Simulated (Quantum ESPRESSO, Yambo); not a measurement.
# A GW chain in Yambo: NaC (Immm), part 3 of 3

Aim: the G0W0 gap of NaC (Immm) on PBE, step by step.

Quantum ESPRESSO 7.5 and Yambo 5.3.0; PBE and many-body steps on it, plane waves. Known limits of the many-body steps: not at the basis limit.

So far. Step 3 (Bands along the symmetry lines): The gap is 3.485 eV, −0.007 eV from the run before at this level. Step 4 (Empty states on the mesh, 4×4×4 mesh, 119 bands): On this mesh the gap is 3.485 eV.

### Step 6. Screening and self-energy, 4×4×4 mesh, 119 bands, screening to 122.5 eV

Now the one-shot GW correction: screening in the RPA, then the self-energy of the levels asked for.

This step: G0W0 on PBE, plane waves, norm-conserving pseudopotentials.

The input, gw1.in:

```
HF_and_locXC
gw0
dyson
ppa
em1d
rim_cut
RandQpts= 1000000
RandGvec= 1 RL
EXXRLvcs= 76 Ry
VXCRLvcs= 304 Ry
Chimod= "HARTREE"
% BndsRnXp
 1 | 119 |
%
NGsBlkXp= 9 Ry
% LongDrXp
 1 | 1 | 1 |
%
% GbndRnge
 1 | 119 |
%
DysSolver= "n"
ExtendOut
PPAPntXp= 27.21138 eV
% QPkrange
 1 | 18 | 11 | 16 |
%
```

Run with:

```console
$ OMP_NUM_THREADS=1 mpirun -n 4 yambo -F gw1.in -J gw1 -C gw1 > gw1.log
```

Output:

```text
 Yambo, version 5.3.0

 [02] CORE Variables Setup
 =========================

  [... cell, symmetries and grids as in the set-up ...]

  [02.05] Energies & Occupations
  ==============================

  [X] === General ===
  [X] Electronic Temperature                        :  0.000000  0.000000 [eV K]
  [X] Bosonic    Temperature                        :  0.000000  0.000000 [eV K]
  [X] Finite Temperature mode                       : no
  [X] El. density                                   :  0.36004E+24 [cm-3]
  [X] Fermi Level                                   :  1.274776 [eV]

  [X] === Gaps and Widths ===
  [X] Conduction Band Min                           :  3.485024 [eV]
  [X] Valence Band Max                              :  0.000000 [eV]
  [X] Filled Bands                                  :  13
  [X] Empty Bands                                   :   14  119
  [X] Direct Gap                                    :  3.516905 [eV]
  [X] Direct Gap localized at k                     :  3
  [X] Indirect Gap                                  :  3.485024 [eV]
  [X] Indirect Gap between kpts                     :  11   3
  [X] Last valence band width                       :  0.696901 [eV]
  [X] 1st conduction band width                     :  2.361119 [eV]

 [03] Transferred momenta grid and indexing
 ==========================================

 IBZ Q-points                                      :  18
 BZ  Q-points                                      :   64

 K/Q-points units:
 rlu = crystal or reduced units; cc = cartesian coordinates; iku = interal k-units

 Q [ 1]         [rlu]:  0.000000  0.000000  0.000000
 Q [ 2]         [rlu]:  0.17156E-16 -0.73269E-18  0.25000
 Q [ 3]         [rlu]: -0.79274E-16  0.46428E-16 -0.50000
 Q [ 4]         [rlu]:  0.50755E-16  0.25000     -0.36337E-16
 Q [ 5]         [rlu]:  0.91348E-16  0.25000      0.25000
 Q [ 6]         [rlu]: -0.47566E-17  0.25000     -0.50000
 Q [ 7]         [rlu]:  0.22999E-16  0.25000     -0.25000
 Q [ 8]         [rlu]: -0.12718E-15 -0.50000      0.98349E-16
 Q [ 9]         [rlu]: -0.45998E-16 -0.50000      0.25000
 Q [10]         [rlu]: -0.28291E-15  0.50000     -0.50000
     [... 6 further rows ...]
 Q [17]         [rlu]:  0.250000 -0.250000 -0.250000
 Q [18]         [rlu]:  0.500000  0.500000 -0.500000

 [04] Coloumb potential Random Integration (RIM)
 ===============================================

  [04.01] RIM initialization
  ==========================

  * Diagonal components only detected *

  8 x (sBL volume)        :  0.063626 [a.u.]
  sBZ random points       :  1000000
  Points outside the sBZ  :   7973336
  RL volume               :  0.509004 [a.u.]
  Integrated volume       :  0.510707 [a.u.]

  [04.02] RIM integrals
  =====================

  Gamma point sphere radius             :  0.072415 [a.u.]
  Points outside the sphere             :   800524
  [Int_sBZ(q=0) 1/q^2]*(Vol_sBZ)^(-1/3) =:  7.753369
                                 should be <:  7.795600

  Summary of Coulomb integrals for non-metallic bands |Q|[au] RIM/Bare

  Q [1] 0.100000E-4 0.994583 * Q [7] 0.201697 1.041502
  Q [4] 0.237138 1.090019 * Q [2] 0.251368 1.077646
  Q [12] 0.259731 1.057798 * Q [15] 0.308652 1.023203
  Q [9] 0.361450 1.029374 * Q [6] 0.389230 1.021688
  Q [17] 0.396835 1.037316 * Q [10] 0.403393 1.015151
  Q [13] 0.419049 1.019126 * Q [14] 0.437212 1.021990
  Q [5] 0.445151 1.027538 * Q [8] 0.474276 1.023417
  Q [3] 0.502736 1.018926 * Q [16] 0.503704 1.012709
  Q [18] 0.519462 1.014707 * Q [11] 0.565865 1.015286

 [05] Dipoles
 ============

  [05.01] Setup: observables and procedures
  =========================================

 [06] Dynamic Dielectric Matrix (PPA)
 ====================================

 [WR./gw1//ndb.pp]---------------------------------------------------------------
  Brillouin Zone Q/K grids (IBZ/BZ)                :   18   64   18   64
  RL vectors                                       :   7833 [WF]
  Coulomb cutoff potential                         : none
  Electronic Temperature                           :  0.000000 [K]
  Bosonic    Temperature                           :  0.000000 [K]
  PPA    diel. fun.  energies                      : Perdew, Burke & Ernzerhof(X)+Perdew, Burke & Ernzerhof(C)
  wavefunctions                                    : Perdew, Burke & Ernzerhof(X)+Perdew, Burke & Ernzerhof(C)
  Global Gauge                                     : length
  X matrix size                                    :  223
  X band range                                     :    1  119
  X e/h energy range                               : -1.000000 -1.000000 [eV]
  X Time ordering                                  : R
  X Hxc Kernel                                     : HARTREE
  X Drude frequency                                :  0.000000  0.000000
  X poles                                          :  100.0000 [o/o]
  RL vectors in the sum                            :   7833
  [r,Vnl] included                                 : yes
  Field direction                                  :  0.577350E-5  0.577350E-5  0.577350E-5
  BZ energy Double Grid                            : no
  BZ energy DbGd points                            : 0
  BZ Q point size factor                           : -1.000000
  X Optical Averaged directions                    : none

 [07] Local Exchange-Correlation + Non-Local Fock
 ================================================

 [VXC] Plane waves :   43609
 [EXS] Plane waves :   5457

 QP @ state[ 1 ] K range:   1  18
 QP @ state[ 1 ] b range:  11  16

 [xc] Functional : Perdew, Burke & Ernzerhof(X)+Perdew, Burke & Ernzerhof(C)
 [xc] LIBXC used to calculate xc functional
  PP Number of Atomic Species                      :  2
  NLCC RL compoments                               :   43609
  PP Number of Atomic Species                      :  2
  NLCC RL compoments                               :   43609

 [xc] E_xc :  -17.19306 [Ha]
      E_xc :  -34.38612 [Ry]

  Local XC kind (lXC) : Perdew, Burke & Ernzerhof(X)+Perdew, Burke & Ernzerhof(C)
  Non-Local XC kind (nlXC) : Hartree-Fock

  Corrections @ K [1] :  [eV]
 <11|nlXC|11> = -16.63727  0.22847E-16 <11|lXC|11> = -12.06280  0.18882E-15
 <12|nlXC|12> = -16.37099 -0.39375E-17 <12|lXC|12> = -13.26580  0.18882E-15
 <13|nlXC|13> = -16.55590 -0.59434E-17 <13|lXC|13> = -13.45628 -0.18882E-15
 <14|nlXC|14> = -6.106009  0.22084E-17 <14|lXC|14> = -10.72627 -0.14161E-15
 <15|nlXC|15> = -5.612899 -0.11866E-17 <15|lXC|15> = -9.622593  0.94408E-16
 <16|nlXC|16> = -6.141501  0.28456E-17 <16|lXC|16> = -11.62451  0.53786E-25

  Corrections @ K [2] :  [eV]
 <11|nlXC|11> = -16.36052  0.47419E-17 <11|lXC|11> = -12.64556  0.73254E-22
 <12|nlXC|12> = -16.27786  0.57385E-17 <12|lXC|12> = -13.08182 -0.37763E-15
 <13|nlXC|13> = -17.67168  0.55953E-17 <13|lXC|13> = -13.70830 -0.47204E-16
 <14|nlXC|14> = -4.985593 -0.42100E-18 <14|lXC|14> = -9.176758  0.87603E-23
[...]
Corrections @ K [3] :  [eV]
[...]
Corrections @ K [4] :  [eV]
[...]
Corrections @ K [5] :  [eV]
[...]
[... 12 further k-points ...]
  Corrections @ K [18] :  [eV]
[...]
<12|nlXC|12> = -16.47766 -0.26913E-18 <12|lXC|12> = -13.24375  0.23602E-16
 <13|nlXC|13> = -17.59947 -0.19132E-16 <13|lXC|13> = -13.33706 -0.59006E-16
 <14|nlXC|14> = -3.109782 -0.12148E-17 <14|lXC|14> = -6.665076 -0.23604E-16
 <15|nlXC|15> = -6.802143 -0.63874E-18 <15|lXC|15> = -13.05890 -0.53105E-16
 <16|nlXC|16> = -6.661026  0.93406E-18 <16|lXC|16> = -12.82051 -0.76707E-16

  [07.01] Hartree-Fock occupations report
  =======================================

  [Hartree-Fock] === General ===
  [Hartree-Fock] Electronic Temperature             :  0.000000  0.000000 [eV K]
  [Hartree-Fock] Bosonic    Temperature             :  0.000000  0.000000 [eV K]
  [Hartree-Fock] Finite Temperature mode            : no
  [Hartree-Fock] El. density                        :  0.36004E+24 [cm-3]
  [Hartree-Fock] Fermi Level                        :  1.274776 [eV]

  [Hartree-Fock] === Gaps and Widths ===
  [Hartree-Fock] Conduction Band Min                :  7.172074 [eV]
  [Hartree-Fock] Valence Band Max                   : -3.796516 [eV]
  [Hartree-Fock] Filled Bands                       :  13
  [Hartree-Fock] Empty Bands                        :   14  119
  [Hartree-Fock] Direct Gap                         :  11.37091 [eV]
  [Hartree-Fock] Direct Gap localized at k          :  3
  [Hartree-Fock] Indirect Gap                       :  10.96859 [eV]
  [Hartree-Fock] Indirect Gap between kpts          :  1  3
  [Hartree-Fock] Last valence band width            :  1.229379 [eV]
  [Hartree-Fock] 1st conduction band width          :  3.277631 [eV]

 [08] Dyson equation: Newton solver
 ==================================

  [08.01] G0W0 (W PPA)
  ====================

  [  GW  ] Bands range     :    1  119
  [GW/PPA] G damping       :  0.100000 [eV]

  QP @ state[ 1 ] K range:   1  18
  QP @ state[ 1 ] b range:  11  16

   Sc/G bands                                       :    1  119
   Sc/G damping                                     :  0.100000 ev
   Sc bands terminator                              : no
   Sx RL components                                 :   5457

   QP @ state[ 1 ] K range                          :   1  18
   QP @ state[ 1 ] b range                          :  11  16
   GF energies kind                                 : Perdew, Burke & Ernzerhof(X)+Perdew, Burke & Ernzerhof(C)
   GF WF`s kind                                     : Perdew, Burke & Ernzerhof(X)+Perdew, Burke & Ernzerhof(C)
   Xs energies kind                                 : Perdew, Burke & Ernzerhof(X)+Perdew, Burke & Ernzerhof(C)
   Xs WF`s kind                                     : Perdew, Burke & Ernzerhof(X)+Perdew, Burke & Ernzerhof(C)

 [11] Game Over & Game summary
```

This step gave:

- G0W0 gap on the mesh: 5.597 eV
- starting gap on the mesh: 3.485 eV
- k of the valence top: 0.25, 0.25, 0.25
- k of the conduction bottom: 0, 0, -0.5
- least direct G0W0 gap on the computed points: 5.633 eV
- Z at the valence top: 0.7826
- Z at the conduction bottom: 0.8408

The gap on the mesh goes from 3.49 eV to 5.60 eV, a correction of +2.11 eV.

Limits: finite bands, cutoff and mesh. v1 is the top filled band, c1 the lowest empty one. Levels before and after the correction, in eV, zero at the valence-band top of each column:

```
           conduction bottom  valence top
Kohn-Sham               3.49         0.00
     G0W0               5.60         0.00
```

```
                         level  energy (eV)
Kohn-Sham        (0 0 -0.5) v3       -1.540
Kohn-Sham        (0 0 -0.5) v2       -1.104
Kohn-Sham        (0 0 -0.5) v1       -0.032
Kohn-Sham        (0 0 -0.5) c1        3.485
Kohn-Sham        (0 0 -0.5) c2        4.793
Kohn-Sham        (0 0 -0.5) c3        8.075
Kohn-Sham  (0.25 0.25 0.25) v3       -1.671
Kohn-Sham  (0.25 0.25 0.25) v2       -1.178
Kohn-Sham  (0.25 0.25 0.25) v1        0.000
Kohn-Sham  (0.25 0.25 0.25) c1        3.790
Kohn-Sham  (0.25 0.25 0.25) c2        5.054
Kohn-Sham  (0.25 0.25 0.25) c3        7.722
     G0W0        (0 0 -0.5) v3       -1.835
     G0W0        (0 0 -0.5) v2       -1.317
     G0W0        (0 0 -0.5) v1       -0.035
     G0W0        (0 0 -0.5) c1        5.597
     G0W0        (0 0 -0.5) c2        7.409
     G0W0        (0 0 -0.5) c3       10.395
     G0W0  (0.25 0.25 0.25) v3       -2.003
     G0W0  (0.25 0.25 0.25) v2       -1.409
     G0W0  (0.25 0.25 0.25) v1        0.000
     G0W0  (0.25 0.25 0.25) c1        6.017
     G0W0  (0.25 0.25 0.25) c2        7.758
     G0W0  (0.25 0.25 0.25) c3        9.964
```

### Step 7. Where the time went

Times are wall times on the hardware named with each run, good to a factor of about two.

```
                          step    time  memory (GiB)
                  ground state    22 s          0.36
bands along the symmetry lines    12 s          0.26
      empty states on the mesh    27 s          0.43
```

### Step 8. Summary of results

```yaml
pbe_gap: 3.49 eV, indirect (only 32 meV under the direct gap)
g0w0_gap_on_the_mesh: 5.60 eV
gw_settings: 4×4×4 mesh, 119 bands, screening to 122.5 eV, Godby-Needs plasmon pole
known_limits: not at the basis limit
```

G0W0 moves the gap on the mesh from 3.49 eV to 5.60 eV (+2.11 eV), with Z of 0.78 and 0.84 at the edges. The dearest step here is «screening and self-energy». Bands and cutoff are finite, so the gap is not at the basis limit. The miss can reach some tenths of an eV and take either sign; the mesh is an error of its own.

[Paths, hosts, dates, memory and timing lines, banners, echoed tables and standing remarks are left out of the program output.]

[Logs are printed without paths, hosts, clocks, repeated set-up lines and the standing remarks that a program may print on its own settings, such as how far it seeks lower states.]

[Runs of the session that timed out or met a known fault of the program may be left out.]

[Hosts, paths, dates, database ids (printed as entryN), source tags and the programs' standing remarks are cut or masked in the printed files.]
